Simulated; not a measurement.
# NbB2 (P6/mmm): from the cell to its phonons, part 2 of 3

Task: relax NbB2 (P6/mmm), then find its harmonic phonons.

DFT PBEsol, scalar-relativistic, plane waves, PAW.

So far: The starting structure; Relaxation. The relaxed cell has a = 3.095, c = 3.289 Å (conventional setting).

The database entry behind the starting cell differs from later determinations by our own check (an axis about 1.2 % long against later determinations), so it need not match the best structure at ambient conditions.

## 3. Relaxing to small forces for the phonons

Phonons need a cell at rest on their own settings, so the relaxation is repeated with tight tolerances on forces and stress on the k mesh and occupations of the first response run.

input.yaml reads:

```yaml
crystal:
  lattice:
    - [3.0954619741, 0.0, 0.0]
    - [-1.5477309871, 2.680748706, 0.0]
    - [0.0, 0.0, 3.28908706]
  atoms:
    - { symbol: Nb, position: [0.0, 0.0, 0.0] }
    - { symbol: B, position: [0.3333333333, 0.6666666667, 0.5] }
    - { symbol: B, position: [0.6666666667, 0.3333333333, 0.5] }
kpoints:
  mp_grid: { grid: [18, 18, 16] }
hamiltonian:
  xc: pbesol
scf:
  occupations: { method: methfessel_paxton, width: 0.2 }
output:
  forces: true
  stress: true
  eigenvalues: true
  write_density: true
  write_potential: true
  elf: true
  volumetric_format: npy
relax:
  adjacent_minimum: "off"
  f_tol: 0.001
  max_steps: 60
  cell: { stress_tol: 0.01 }
```

On the command line:

```
> dft run input.yaml --threads 4 --pin off --max-ram 14336MiB --backend cpu --events-out ev --progress --plain --runs-dir out
```

Numbers of over 12 decimals in the logs are rounded to 6 here.

The program printed:

```text
[...]
Crystal: 3 atoms, lattice volume = 27.293 Å³
Basis set: ecut = 420 eV, 551 PW (Γ), exchange–correlation on 48×48×48 points (8 copies of the dense FFT grid, shifted against one another)
Bands: 14, of which v1, the nominal top of the filled ones, is band 10 counted from 1 (9 counted from 0)
Symmetry: 24 space group operations
[...]
k-points: 333 of 5184
[...]
--- Relaxed structure (3 steps of the walk, 3 accepted, 1 SCFs on fresh bases) ---
[...]
cell:  # Å, volume = 27.2913 Å³
    - [3.095810, 2.887075930413648e-11, 0.0]
    - [-1.547905, 2.681050, 0.0]
    - [0.0, 0.0, 3.288097]
  atoms:
    - { symbol: Nb, position: [0, 0, 0.0] }
    - { symbol: B, position: [0.333333, 0.666667, 0.500000] }
    - { symbol: B, position: [0.666667, 0.333333, 0.500000] }
[key lines of the parts left out:]
SCF converged after 4 iterations
Free energy (F): -4803.153699 eV
Fermi energy:    18.689644 eV
P = ⅓ Tr σ = 0.0024 GPa (0.024 kbar)
```

The job ended after 6.2 s (4 threads of Arm Neoverse V2, shared host; peak memory 0.43 GiB; 23 s of CPU time).

Little changed from the start: no atom moved by 0.005 Å and no cell edge by 0.1 %.

This step gave:

```
pressure        : 0.002415 GPa
volume per atom : 9.097 Å³
```

Electrostatic potential energy in the ab plane at fractional z = 0.500, with atoms of B within 0.2 Å of it. With pseudopotentials it is smooth inside the atoms' cores, unlike the true potential.

Values in eV, 16 rows by 16 columns:
```
 17  17  17  17  15  13   9   6   6   9  13  15  17  17  17  17
 17  17  17  15  11   3  -6 -10  -6   3  11  15  17  17  17  17
 17  17  15  10  -3 -19 -29 -29 -19  -3  10  15  17  17  17  17
 17  15  11  -3 -24 -39 -44 -39 -24  -3  11  15  17  17  17  17
 15  13   3 -19 -39 -44 -44 -39 -19   3  13  15  15  15  15  15
 13   9  -6 -29 -44 -44 -44 -29  -6   9  13  13  11  10  11  13
 11   6 -10 -29 -39 -39 -29 -10   6  11   9   3  -3  -3   3   9
 10   6  -6 -19 -24 -19  -6   6  10   6  -6 -19 -24 -19  -6   6
 11   9   3  -3  -3   3   9  11   6 -10 -29 -39 -39 -29 -10   6
 13  13  11  10  11  13  13   9  -6 -29 -44 -44 -44 -29  -6   9
 15  15  15  15  15  15  13   3 -19 -39 -44 -44 -39 -19   3  13
 17  17  17  17  17  15  11  -3 -24 -39 -44 -39 -24  -3  11  15
 17  17  17  17  17  15  10  -3 -19 -29 -29 -19  -3  10  15  17
 17  17  17  17  17  15  11   3  -6 -10  -6   3  11  15  17  17
 17  17  17  17  17  15  13   9   6   6   9  13  15  17  17  17
 17  17  17  17  17  15  13  11  10  11  13  15  17  17  17  17
```
Columns run along a (3.1 Å; values clipped at the 3rd and 97th percentile), rows up along b (3.1 Å). Atoms in or near the plane, at fractional coordinates: B at (0.33, 0.67), B at (0.67, 0.33).

ELF in the ab plane at fractional z = 0.500, with atoms of B within 0.2 Å of it. It is the smooth field of the valence electrons, not physical close to the nuclei.

Values, 16 rows by 16 columns:
```
0.20 0.23 0.31 0.43 0.57 0.69 0.76 0.80 0.80 0.76 0.69 0.57 0.43 0.31 0.23 0.20
0.25 0.31 0.41 0.52 0.60 0.63 0.64 0.63 0.63 0.63 0.60 0.52 0.41 0.31 0.25 0.23
0.35 0.43 0.52 0.56 0.50 0.38 0.28 0.28 0.38 0.50 0.56 0.52 0.43 0.35 0.31 0.31
0.50 0.57 0.60 0.50 0.26 0.07 0.02 0.07 0.26 0.50 0.60 0.57 0.50 0.43 0.41 0.43
0.65 0.69 0.63 0.38 0.07 0.00 0.01 0.07 0.38 0.63 0.68 0.65 0.57 0.52 0.52 0.57
0.76 0.76 0.64 0.28 0.02 0.01 0.02 0.28 0.63 0.76 0.76 0.68 0.60 0.56 0.60 0.69
0.82 0.80 0.63 0.28 0.07 0.07 0.28 0.63 0.80 0.82 0.76 0.63 0.50 0.50 0.63 0.76
0.84 0.80 0.63 0.38 0.26 0.38 0.63 0.80 0.83 0.80 0.63 0.38 0.26 0.38 0.63 0.80
0.82 0.76 0.63 0.50 0.50 0.63 0.76 0.82 0.80 0.63 0.28 0.07 0.07 0.28 0.63 0.80
0.76 0.69 0.60 0.56 0.60 0.68 0.76 0.76 0.63 0.28 0.02 0.01 0.02 0.28 0.64 0.76
0.65 0.57 0.52 0.52 0.57 0.65 0.68 0.63 0.38 0.07 0.01 0.00 0.07 0.38 0.63 0.69
0.50 0.43 0.41 0.43 0.50 0.57 0.60 0.50 0.26 0.07 0.02 0.07 0.26 0.50 0.60 0.57
0.35 0.31 0.31 0.35 0.43 0.52 0.56 0.50 0.38 0.28 0.28 0.38 0.50 0.56 0.52 0.43
0.25 0.23 0.25 0.31 0.41 0.52 0.60 0.63 0.63 0.63 0.64 0.63 0.60 0.52 0.41 0.31
0.20 0.20 0.23 0.31 0.43 0.57 0.69 0.76 0.80 0.80 0.76 0.69 0.57 0.43 0.31 0.23
0.18 0.20 0.25 0.35 0.50 0.65 0.76 0.82 0.84 0.82 0.76 0.65 0.50 0.35 0.25 0.20
```
Columns run along a (3.1 Å), rows up along b (3.1 Å). Atoms in or near the plane, at fractional coordinates: B at (0.33, 0.67), B at (0.67, 0.33).

Valence density in the ab plane at fractional z = 0.500, with atoms of B within 0.2 Å of it. It is the smooth field of the valence electrons, not physical close to the nuclei.

Ten even steps from '_' (0.20 e/Å³) to '@' (0.81 e/Å³):
```
____..::--++##@@@@##++--::..____
__....--++##@@@@@@##++--....____
..::--++##%%%%%%%%##++--::......
::--++##%%**==**%%##++--::::..::
==++##%%**::::**%%##++==--------
**##@@%%==::==%%@@##**++++++++++
%%@@@@%%****%%@@@@%%############
%%@@@@%%%%%%@@@@%%@@@@%%%%%%@@@@
%%############%%@@@@%%****%%@@@@
**++++++++++**##@@%%==::==%%@@##
==--------==++##%%**::::**%%##++
::::..::::--++##%%**==**%%##++--
........::--++##%%%%%%%%##++--::
______....--++##@@@@@@##++--....
______..::--++##@@@@##++--::..__
______..::==**%%%%%%**==::..____
```
Columns run along a (3.1 Å), rows up along b (3.1 Å). Atoms in or near the plane, at fractional coordinates: B at (0.33, 0.67), B at (0.67, 0.33).

The forces vanish by symmetry and the pressure is 0.002 GPa, within the tolerances set. The cell now holds 9.10 Å³/atom.

## 4. Modes at Γ

The zone centre comes first: it holds the modes that light can see, as far as symmetry allows. No field response is asked, since the mesh shows no gap.

input.yaml, the sections that differ from step 3:

```yaml
crystal:
  lattice:
    - [3.0958103304, 0.0, 0.0]
    - [-1.5479051652, 2.6810503914, 0.0]
    - [0.0, 0.0, 3.288097148]
  atoms:
    - { symbol: Nb, position: [0.0, 0.0, 0.0] }
    - { symbol: B, position: [0.3333333333, 0.6666666667, 0.5] }
    - { symbol: B, position: [0.6666666667, 0.3333333333, 0.5] }
output:
  eigenvalues: true
phonons:
  method: dfpt
# kpoints, hamiltonian, scf: as in step 3
# relax: removed
```

The program printed:

```text
zone centre: on kpoints.mp_grid the ground state, and the responses unless they are solved on pairs of k-points, stand on 819 of the mesh's 5184 k-points, reduced under 4 symmetry operations, with k and −k counted as one. Each operation leaves every solved displacement unchanged or reverses it
[...]
Crystal: 3 atoms, lattice volume = 27.291 Å³
Basis set: ecut = 420 eV, 551 PW (Γ), exchange–correlation on 48×48×48 points (8 copies of the dense FFT grid, shifted against one another)
Bands: 14, of which v1, the nominal top of the filled ones, is band 10 counted from 1 (9 counted from 0)
Symmetry: 24 space group operations
k-points: 819 of 5184 (irreducible under 4 space group operations, time reversal used)
[...]
SCF iter   1: F=—  HF=-4803.156027 eV  |F-HF|=—  |Δ(HF+E_count)|=         —  Δρ=4.58e-3  dr2=7.88e-3  ethr=1.77e-3  ⟨swp⟩=5.2  Hψ=58293  notcnv=0
[...]
SCF iter   8: F=-4803.153699 eV  HF=-4803.153699 eV  |F-HF|=9.09e-13  |Δ(HF+E_count)|=  2.73e-12  S|Δr|=    0.00e0  Δρ=4.54e-8  dr2=1.96e-13  ethr=1.00e-12  ⟨swp⟩=5.7  Hψ=45660  notcnv=0
SCF 1 converged in 8 iterations: F = -4803.153699 eV  dr2 = 1.96e-13
[...]
DFPT response loops at Γ: preconditioner auto → Kerker (q_TF=auto, 2.569 Å⁻¹) (partly filled bands, converged f_vac=0.000); β = 1.00, the filter's whole step (`scf.mixing.beta` (0.50) is not read by the response loops under this deck's `scf.mixing.preconditioner`; to damp them name `kerker` or `kerker_dos`, under which they read `scf.mixing.beta`, and type it under 1.00, their step now; both keys bind the ground state too); Broyden in place of MSR1
SCF converged after 8 iterations
[...]
Free energy (F): -4803.153699 eV
[...]
Internal energy: -4803.154219 eV  (E = F + TS)
E sigma→0 (E₀):  -4803.153829 eV
Entropy (-TS):   0.000520 eV (0.173 meV/atom)
Fermi energy:    18.689644 eV
[...]
--- Band table (eV; the first three rows and the last of 819) ---
  k-point 0: bands = [... 6 lower, 14.2355, 14.2967, 15.5548, 19.9263, 19.9263, 21.8893, 21.8893, 22.9056]
  k-point 1: bands = [... 6 lower, 14.2803, 14.2803, 15.8044, 19.6449, 19.6449, 21.7428, 21.7428, 22.9563]
  k-point 2: bands = [... 6 lower, 14.4145, 14.4145, 16.3044, 19.0539, 19.0539, 21.3346, 21.3346, 22.9439]
  k-point 818: bands = [... 6 lower, 12.5773, 13.6719, 14.2798, 20.7334, 21.9337, 22.2307, 23.8424, 25.4779]
--- Phonons (Γ-DFPT): 4 representative perturbations + reference, on 819 of 5184 k-points (Σ response iterations 12) ---
  k mesh reduced under 4 symmetry operations, with k and −k counted as one. Each operation leaves every solved displacement unchanged or reverses it
  ASR residual: 2.971e-5 → 0.000e0 eV/Å²; symmetrization residual: 9.845e-7 eV/Å²
  ASR residual per site (eV/Å²): 2.97e-5 6.93e-6 6.93e-6
  Γ frequencies (cm⁻¹): 0.00 0.00 0.00 431.78 431.78 488.13 551.96 808.07 808.07
  non-analytic LO–TO correction: not included (Born effective charges unavailable; polar crystals: no LO–TO splitting at Γ)
```

Run time: 27 s. Hardware: 4 threads; peak memory 1.2 GiB; 98 s of CPU time.

Numbers from this step:

```
sum-rule residual before enforcement                    : 2.97e-5 eV/Å²
point group                                             : 6/mmm
highest optical mode at the zone centre (no LO-TO term) : 808.1 cm⁻¹
lowest optical zone-centre mode                         : 431.8 cm⁻¹
```

Patterns of degenerate modes are one choice out of their space. The modes at Γ (shares of kinetic energy by element, %):

```
mode  frequency (cm⁻¹)  symmetry  Nb %  B %
   1               0.0  acoustic    81   19
   2               0.0  acoustic    81   19
   3               0.0  acoustic    81   19
   4             431.8       E1u    19   81
   5             431.8       E1u    19   81
   6             488.1       A2u    19   81
   7             552.0       B1g     0  100
   8             808.1       E2g     0  100
   9             808.1       E2g     0  100
```

Displacements in mode 5 (431.8 cm⁻¹), the largest set to 1:
```
Nb1  0.00 -0.23  0.00
B2   0.00  1.00  0.00
B3   0.00  1.00  0.00
```

Displacements in mode 8 (808.1 cm⁻¹), the largest set to 1:
```
Nb1  0.00  0.00  0.00
B2   0.00 -1.00  0.00
B3   0.00  1.00  0.00
```

Before it was imposed, the acoustic sum rule was missed by 3.0e-5 eV/Å². Small misses are needed for a sound result but don't prove that mesh and cutoff are converged. The lowest optical mode is real, 432 cm⁻¹.

(Continued in part 3 of 3.)

[Logs are printed without paths, hosts, clocks, repeated set-up lines and the standing remarks that a program may print on its own settings, such as how far it seeks lower states.]

[Hosts, paths, dates, database ids (printed as entryN), source tags and the programs' standing remarks are cut or masked in the printed files.]
